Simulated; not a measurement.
# Cl_F in LiF (Fm-3m), charge 0

How does the lattice of LiF (Fm-3m) respond to Cl_F at charge 0, and which states lie at the filling edge? The model is a cell of 54 host atoms with 1 F taken out and 1 Cl put in.

Main program and level: unnamed code; plane-wave PAW DFT, PBEsol; relaxation and single points of a defect supercell.

## (1) The starting structure

The cell holds 54 atoms: 27 Li, 26 F and 1 Cl. Cell: a = 8.499 Å, b = 8.499 Å, c = 8.499 Å, α = 60.0°, β = 60.0°, γ = 60.0°. It derives from LiF (space group Fm-3m). Nearest the centre at fractional (0.500, 0.500, 0.500): Cl28 at 0.00 Å, Li29 at 2.00 Å, Li35 at 2.00 Å, Li51 at 2.00 Å, Li47 at 2.00 Å, Li45 at 2.00 Å, Li33 at 2.00 Å, F12 at 2.83 Å.

Known beforehand: the electronic dielectric constant, 2.09, and the static one, 9.46, from a response run on this crystal (DFPT, PBEsol) at that run's own cell.

The cell's shortest repeat is 8.5 Å.

## (2) Relaxation, PBEsol

Random displacements of about 0.05 Å break the site symmetry at the start, so that the relaxation can reach a distorted minimum if there is one. Forces are taken at one point at (¼, ¼, ¼).

Contents of q0.relax/input.yaml:

```yaml
crystal:
  lattice:
    - [0.0, 6.00988155, 6.00988155]
    - [6.00988155, 0.0, 6.00988155]
    - [6.00988155, 6.00988155, 0.0]
  atoms:
    - { symbol: Li, position: [0.0, 0.0, 0.0] }
    - { symbol: F, position: [0.16666667, 0.16666667, 0.16666667] }
    - { symbol: Li, position: [0.0, 0.0, 0.33333333] }
    - { symbol: F, position: [0.16666667, 0.16666667, 0.5] }
    - { symbol: Li, position: [0.0, 0.0, 0.66666667] }
    - { symbol: F, position: [0.16666667, 0.16666667, 0.83333333] }
    - { symbol: Li, position: [0.0, 0.33333333, 0.0] }
    - { symbol: F, position: [0.16666667, 0.5, 0.16666667] }
    - { symbol: Li, position: [0.0, 0.33333333, 0.33333333] }
    - { symbol: F, position: [0.16666667, 0.5, 0.5] }
    - { symbol: Li, position: [0.0, 0.33333333, 0.66666667] }
    - { symbol: F, position: [0.16666667, 0.5, 0.83333333] }
    - { symbol: Li, position: [0.0, 0.66666667, 0.0] }
    - { symbol: F, position: [0.16666667, 0.83333333, 0.16666667] }
    - { symbol: Li, position: [0.0, 0.66666667, 0.33333333] }
    - { symbol: F, position: [0.16666667, 0.83333333, 0.5] }
    - { symbol: Li, position: [0.0, 0.66666667, 0.66666667] }
    - { symbol: F, position: [0.16666667, 0.83333333, 0.83333333] }
    - { symbol: Li, position: [0.33333333, 0.0, 0.0] }
    - { symbol: F, position: [0.5, 0.16666667, 0.16666667] }
    - { symbol: Li, position: [0.33333333, 0.0, 0.33333333] }
    - { symbol: F, position: [0.5, 0.16666667, 0.5] }
    - { symbol: Li, position: [0.33333333, 0.0, 0.66666667] }
    - { symbol: F, position: [0.5, 0.16666667, 0.83333333] }
    - { symbol: Li, position: [0.33333333, 0.33333333, 0.0] }
    - { symbol: F, position: [0.5, 0.5, 0.16666667] }
    - { symbol: Li, position: [0.33333333, 0.33333333, 0.33333333] }
    - { symbol: Cl, position: [0.5, 0.5, 0.5] }
    - { symbol: Li, position: [0.33333333, 0.33333333, 0.66666667] }
    - { symbol: F, position: [0.5, 0.5, 0.83333333] }
    - { symbol: Li, position: [0.33333333, 0.66666667, 0.0] }
    - { symbol: F, position: [0.5, 0.83333333, 0.16666667] }
    - { symbol: Li, position: [0.33333333, 0.66666667, 0.33333333] }
    - { symbol: F, position: [0.5, 0.83333333, 0.5] }
    - { symbol: Li, position: [0.33333333, 0.66666667, 0.66666667] }
    - { symbol: F, position: [0.5, 0.83333333, 0.83333333] }
    - { symbol: Li, position: [0.66666667, 0.0, 0.0] }
    - { symbol: F, position: [0.83333333, 0.16666667, 0.16666667] }
    - { symbol: Li, position: [0.66666667, 0.0, 0.33333333] }
    - { symbol: F, position: [0.83333333, 0.16666667, 0.5] }
    - { symbol: Li, position: [0.66666667, 0.0, 0.66666667] }
    - { symbol: F, position: [0.83333333, 0.16666667, 0.83333333] }
    - { symbol: Li, position: [0.66666667, 0.33333333, 0.0] }
    - { symbol: F, position: [0.83333333, 0.5, 0.16666667] }
    - { symbol: Li, position: [0.66666667, 0.33333333, 0.33333333] }
    - { symbol: F, position: [0.83333333, 0.5, 0.5] }
    - { symbol: Li, position: [0.66666667, 0.33333333, 0.66666667] }
    - { symbol: F, position: [0.83333333, 0.5, 0.83333333] }
    - { symbol: Li, position: [0.66666667, 0.66666667, 0.0] }
    - { symbol: F, position: [0.83333333, 0.83333333, 0.16666667] }
    - { symbol: Li, position: [0.66666667, 0.66666667, 0.33333333] }
    - { symbol: F, position: [0.83333333, 0.83333333, 0.5] }
    - { symbol: Li, position: [0.66666667, 0.66666667, 0.66666667] }
    - { symbol: F, position: [0.83333333, 0.83333333, 0.83333333] }
  host:
    repeats: [3, 3, 3]
    atoms:
      - { symbol: Li, position: [0.0, 0.0, 0.0] }
      - { symbol: F, position: [0.5, 0.5, 0.5] }
basis:
  ecutwfc: 420
  xc_grid: 2
hamiltonian:
  xc: pbesol
  pseudopotentials: { kind: paw, paw: { folder: soft_1 }, xc_functional: pbe }
kpoints:
  mp_grid: { grid: [1, 1, 1], shift: [0.25, 0.25, 0.25] }
scf:
  occupations: { method: fixed }
  max_iter: 100
output:
  forces: true
  charged_corrections:
    epsilon: 2.09
    static_epsilon: 9.46
    defect_position: [0.5, 0.5, 0.5]
relax:
  f_tol: 0.02
  max_steps: 80
  random_displacement: { amplitude: 0.05, seed: 8672 }
checkpoint:
  write: "../q0.relax.run"
  compress: false
  write_wavefunctions: true
  write_every: 100000
```

Launch:

```console
dft run input.yaml --threads 4 --pin off --max-ram 7536MiB --backend cpu --events-out ev --progress --plain --runs-dir out
```

Numbers of over 12 decimals in the logs are rounded to 6 here.

The program printed:

```text
[... repeated set-up lines and file paths are left out, and long positions are rounded to six places ...]
Engine: dft, aarch64-unknown-linux-gnu
Pseudopotentials: kind: paw
Pseudopotential: Li, paw, valence charge 3, recommended cutoff 420 eV (normal), soft_1/Li.paw
Pseudopotential: F, paw, valence charge 7, recommended cutoff 420 eV (normal), soft_1/F.paw
Pseudopotential: Cl, paw, valence charge 7, recommended cutoff 420 eV (normal), soft_1/Cl.paw
Functional definition: PBEsol
  exchange = pbesol_x
  correlation = pbesol_c
Crystal: 54 atoms, lattice volume = 434.138 Å³
Basis set: ecut = 420 eV, 8441 PW (Γ), exchange–correlation on 120×120×120 points (8 copies of the dense FFT grid, shifted against one another)
Bands: 189, of which v1, the nominal top of the filled ones, is band 135 counted from 1 (134 counted from 0)
Symmetry: 1 space group operations
k-points: 1
Non-local potential: Li, projectors of the file, l = 0: 3, l = 1: 2, l = 2: 1
Non-local potential: F, projectors of the file, l = 0: 2, l = 1: 2, l = 2: 1
Non-local potential: Cl, projectors of the file, l = 0: 2, l = 1: 2, l = 2: 1
PAW form: soft (Blöchl's): semilocal exchange-correlation on the pseudo side does not see the compensation charge
PAW frozen core: F, regenerated for the run's functional, and the local potential with it (the file was generated under x = pbe(κ = 0.804, μ = 0.219515), c = pbe(β = 0.066725))
PAW frozen core: Cl, regenerated for the run's functional, and the local potential with it (the file was generated under x = pbe(κ = 0.804, μ = 0.219515), c = pbe(β = 0.066725))
PAW one-centre angular grid: Li, 110 points (default); XC on 64 Gauss nodes
PAW one-centre angular grid: F, 110 points (default); XC on 64 Gauss nodes
PAW one-centre angular grid: Cl, 110 points (default); XC on 64 Gauss nodes
Initial density: superposition of atomic densities (chi_scale 0.1, normalization cell, long waves kept (reshape's long-wave potential 0.21 eV rms))
Initial wavefunctions: pseudopotential atomic-orbital guess
Functional: x = pbesol(κ = 0.804, μ = 0.123457), c = pbesol(β = 0.046)
SCF iter   1: F=—  HF=-27434.378719 eV  |F-HF|=—  |Δ(HF+E_count)|=         —  Δρ=6.67e-2  dr2=1.30e1  ethr=3.10e-3  ⟨swp⟩=5.0  Hψ=572  notcnv=0  defer=52
preconditioner: auto → Resta (q_TF=auto, 2.521 Å⁻¹)  ε∞=2.8  [insulator: Δε(μ)=8.270 eV  Ē_g=19.320 eV  n_scr=112 (ndim 8)  ℏωp=26.2 eV  f_vac=0.000  ε∞_Penn≈2.8]
SCF iter   2: F=—  HF=-27434.378439 eV  |F-HF|=—  |Δ(HF+E_count)|=   2.80e-4  Δρ=3.45e-2  dr2=3.24e0  ethr=3.10e-3  ⟨swp⟩=3.0  Hψ=288  notcnv=0  defer=46
SCF iter   3: F=—  HF=-27434.895761 eV  |F-HF|=—  |Δ(HF+E_count)|=   5.17e-1  Δρ=1.35e-2  dr2=5.80e-1  ethr=1.20e-3  ⟨swp⟩=4.0  Hψ=308  notcnv=0  defer=52
SCF iter   4: F=—  HF=-27434.899260 eV  |F-HF|=—  |Δ(HF+E_count)|=   3.50e-3  Δρ=2.10e-3  dr2=1.35e-2  ethr=2.15e-4  ⟨swp⟩=3.0  Hψ=227  notcnv=0  defer=52
SCF iter   5: F=—  HF=-27434.909998 eV  |F-HF|=—  |Δ(HF+E_count)|=   1.07e-2  Δρ=6.05e-4  dr2=9.42e-4  ethr=4.98e-6  ⟨swp⟩=2.0  Hψ=281  notcnv=0  defer=52
SCF iter   6: F=—  HF=-27434.910639 eV  |F-HF|=—  |Δ(HF+E_count)|=   6.41e-4  Δρ=4.13e-4  dr2=4.07e-4  ethr=3.49e-7  ⟨swp⟩=2.0  Hψ=253  notcnv=0  defer=52
SCF iter   7: F=-27434.910546 eV  HF=-27434.910541 eV  |F-HF|=4.59e-6  |Δ(HF+E_count)|=   9.75e-5  Δρ=4.33e-5  dr2=6.76e-6  ethr=3.70e-9  ⟨swp⟩=3.0  Hψ=582  notcnv=0
SCF 1 converged in 7 iterations: F = -27434.910546 eV  dr2 = 6.76e-6
  greatest PAW one-centre occupation: 1.000 electrons in one spin orbital (limit 2), on the Li atom at site 44 (counted from 0), in its partial waves of l = 0
relax step   1: F+E_penalty+E_count = -27434.91054569 eV  Δ(F+E_penalty+E_count) = +0.000e0 eV  max|allowed force component| = 2.359e0 eV/Å  Δτ_max = 0.0000 Å  (7 SCF iters, dr2 threshold 1.00e-5 eV, accepted)
[... the SCF cycles and remarks between the steps are left out from here to the last step ...]
relax step   2: F+E_penalty+E_count = -27435.64640796 eV  Δ(F+E_penalty+E_count) = -7.359e-1 eV  max|allowed force component| = 1.458e0 eV/Å  Δτ_max = 0.0778 Å  (5 SCF iters, dr2 threshold 1.00e-4 eV, accepted)
relax step   3: F+E_penalty+E_count = -27436.22641213 eV  Δ(F+E_penalty+E_count) = -5.800e-1 eV  max|allowed force component| = 1.362e-1 eV/Å  Δτ_max = 0.1308 Å  (6 SCF iters, dr2 threshold 1.00e-4 eV, accepted)
relax step   4: F+E_penalty+E_count = -27436.23400048 eV  Δ(F+E_penalty+E_count) = -7.588e-3 eV  max|allowed force component| = 5.455e-3 eV/Å  Δτ_max = 0.0231 Å  (5 SCF iters, dr2 threshold 1.16e-6 eV, accepted)
iter 1 solved again at ethr=1.99e-10 eV; its pass at ethr=3.10e-3 eV (dr2=5.39e-7 eV) is discarded
SCF iter   1: F=—  HF=-27436.234415 eV  |F-HF|=—  |Δ(HF+E_count)|=         —  Δρ=1.41e-5  dr2=5.39e-7  ethr=1.99e-10  ⟨swp⟩=1.0  Hψ=446  notcnv=0  defer=45
SCF iter   2: F=—  HF=-27436.234000 eV  |F-HF|=—  |Δ(HF+E_count)|=   4.14e-4  Δρ=7.16e-6  dr2=1.55e-7  ethr=1.99e-10  ⟨swp⟩=2.0  Hψ=279  notcnv=0  defer=45
SCF iter   3: F=-27436.234001 eV  HF=-27436.234001 eV  |F-HF|=1.92e-9  |Δ(HF+E_count)|=   1.29e-7  Δρ=2.69e-6  dr2=2.41e-8  ethr=3.70e-11  ⟨swp⟩=4.0  Hψ=466  notcnv=0
SCF 5 converged in 3 iterations: F = -27436.234001 eV  dr2 = 2.41e-8
relax step   5: F+E_penalty+E_count = -27436.23400061 eV  Δ(F+E_penalty+E_count) = -1.224e-7 eV  max|allowed force component| = 5.491e-3 eV/Å  Δτ_max = 0.0000 Å  (3 SCF iters, accepted)
NSCF: frozen V_eff on 1 k-points
the band table was solved once a step of the walk had ended and its energy, with any forces and stress, was formed, with the checks that follow a solve (929 applications of the Hamiltonian). They found nothing against the state; [...]
SCF converged after 3 iterations
Free energy (F): -27436.234001 eV
Harris-Foulkes:  -27436.234001 eV  (|F-HF|=1.92e-9)
Internal energy: -27436.234001 eV  (E = F + TS)
E sigma→0 (E₀):  -27436.234001 eV
Fermi energy:    2.363562 eV
--- Per-component energies (eV) ---
  E_band       = -3048.332080
  E_kinetic    = 5791.811608
  E_local      = -17072.839529  (includes V_loc(G=0)·N_el)
  E_nonlocal   = 1787.074197
  E_hartree    = 5904.784575
  E_xc         = -2352.478830
  E_vxc        = -3018.041407  (∫ρ·V_xc dr)
  E_paw        = -6409.916873  (= ΣΔE_a)
  E_vpaw       = -2345.932659  (= ΣTr[D̂ρ^β])
  E_aug_tail   = 0.025846  (compensation charges beyond the density's cutoff)
  E_ewald      = -15085.876936
  E_core_change = 1.181941  (= ΣΔE_core)
  E_smearing   = -0.000000  (= −TS)
  E_closure    = -0.000000  (closes the sum)
  Σ components = -27436.234001   (vs F -27436.234001, Δ=0.00e0)
--- Forces (eV/Å), atoms counted from 1 ---
  atom   1  Li    -0.00015416    -0.00055874    -0.00055201
  atom   2  F     -0.00035676    -0.00041288    -0.00033143
  [... 7 atoms left out ...]
  atom  10  F     -0.00029708    -0.00549062    -0.00477441
  [... 13 atoms left out ...]
  atom  24  F     -0.00037467     0.00280021    -0.00447675
  [... 3 atoms left out ...]
  atom  28  Cl     0.00095404    -0.00047609     0.00019025
  atom  29  Li    -0.00003261     0.00312082    -0.00195519
  [... 2 atoms left out ...]
  atom  32  F      0.00051232    -0.00318185     0.00395390
  atom  33  Li    -0.00170084    -0.00260818    -0.00130978
  [... 1 atom left out ...]
  atom  35  Li     0.00285293    -0.00053897     0.00070477
  [... 9 atoms left out ...]
  atom  45  Li    -0.00177446     0.00133407    -0.00073925
  [... 1 atom left out ...]
  atom  47  Li    -0.00016320     0.00183417     0.00218418
  [... 3 atoms left out ...]
  atom  51  Li    -0.00170016    -0.00060784     0.00246984
  [... 3 atoms left out ...]
  max |Σ_I F_I| component: 5.96e-5 eV/Å
--- Band table (eV) ---
  k-point 0: bands = ["-38.9124", "-38.8896", "-38.8838", "-38.8836", [... 181 left out ...] "18.5147", "18.6002", "18.6002", "18.6519"]
--- Relaxed structure (5 steps of the walk, 5 accepted, 0 SCFs on fresh bases) ---
  F+E_penalty+E_count = -27436.23400061 eV   max|allowed force component| = 5.491e-3 eV/Å
  atoms:
    - { symbol: Li, position: [4.499713883395124e-5, -2.3934025937608172e-5, 0.000131] }
    - { symbol: F, position: [0.166389, 0.166398, 0.166523] }
    [... 7 atoms left out ...]
    - { symbol: F, position: [0.160183, 0.499958, 0.500162] }
    [... 13 atoms left out ...]
    - { symbol: F, position: [0.500045, 0.160186, 0.839951] }
    [... 3 atoms left out ...]
    - { symbol: Cl, position: [0.500046, 0.499925, 0.500126] }
    - { symbol: Li, position: [0.317392, 0.317794, 0.682330] }
    [... 2 atoms left out ...]
    - { symbol: F, position: [0.499966, 0.839803, 0.160334] }
    - { symbol: Li, position: [0.317613, 0.682600, 0.317756] }
    [... 1 atom left out ...]
    - { symbol: Li, position: [0.317600, 0.682263, 0.682586] }
    [... 9 atoms left out ...]
    - { symbol: Li, position: [0.682376, 0.317726, 0.317569] }
    [... 1 atom left out ...]
    - { symbol: Li, position: [0.682240, 0.317421, 0.682709] }
    [... 3 atoms left out ...]
    - { symbol: Li, position: [0.682319, 0.682434, 0.317900] }
    [... 3 atoms left out ...]
```

Wall time 19 s (4 threads of Arm Neoverse V1, shared host); peak memory 0.83 GiB; 69 s of CPU time.

Step by step:

```
step  energy less that of the first step (eV)  largest force component (eV/Å)
   1                                   0.0000                          2.3591
   2                                  -0.7359                          1.4584
   3                                  -1.3159                          0.1362
   4                                  -1.3235                          0.0055
   5                                  -1.3235                          0.0055
```

The atoms that moved most (Å, from the sites as typed, ahead of the random displacement):

```
atom      dx      dy      dz  length
Li45  -0.189  -0.001   0.001   0.189
Li47   0.000   0.189  -0.002   0.189
Li29   0.000  -0.002  -0.189   0.189
Li51   0.001   0.001   0.189   0.189
Li33   0.001  -0.189   0.001   0.189
Li35   0.189   0.000  -0.001   0.189
 F22  -0.039   0.000  -0.039   0.055
 F40  -0.039   0.039   0.000   0.055
```

The largest force component ends at 0.0055 eV/Å, within the tolerance of 0.02 eV/Å. The energy fell by 1.32 eV, counted from the randomly displaced start.

Neighbours of Cl28 at the end:

```
atom  distance (Å)
Li45         2.192
Li47         2.192
Li51         2.192
Li29         2.192
Li35         2.192
Li33         2.192
 F40         2.888
 F24         2.888
 F44         2.888
 F22         2.888
 F46         2.888
 F26         2.888
 F12         2.888
 F10         2.888
 F32         2.888
 F30         2.888
```

(Continued in part 2 of 2.)

[Logs are printed without paths, hosts, clocks, repeated set-up lines and the standing remarks that a program may print on its own settings, such as how far it seeks lower states.]

[Hosts, paths, dates, database ids (printed as entryN), source tags and the programs' standing remarks are cut or masked in the printed files.]

[A defect's name tells the site on which it was built; relaxed atoms can leave that site.]

[For some hosts the program warned that the k-mesh of the response run may be too coarse for force constants and the static dielectric constant; such warnings are not shown here.]
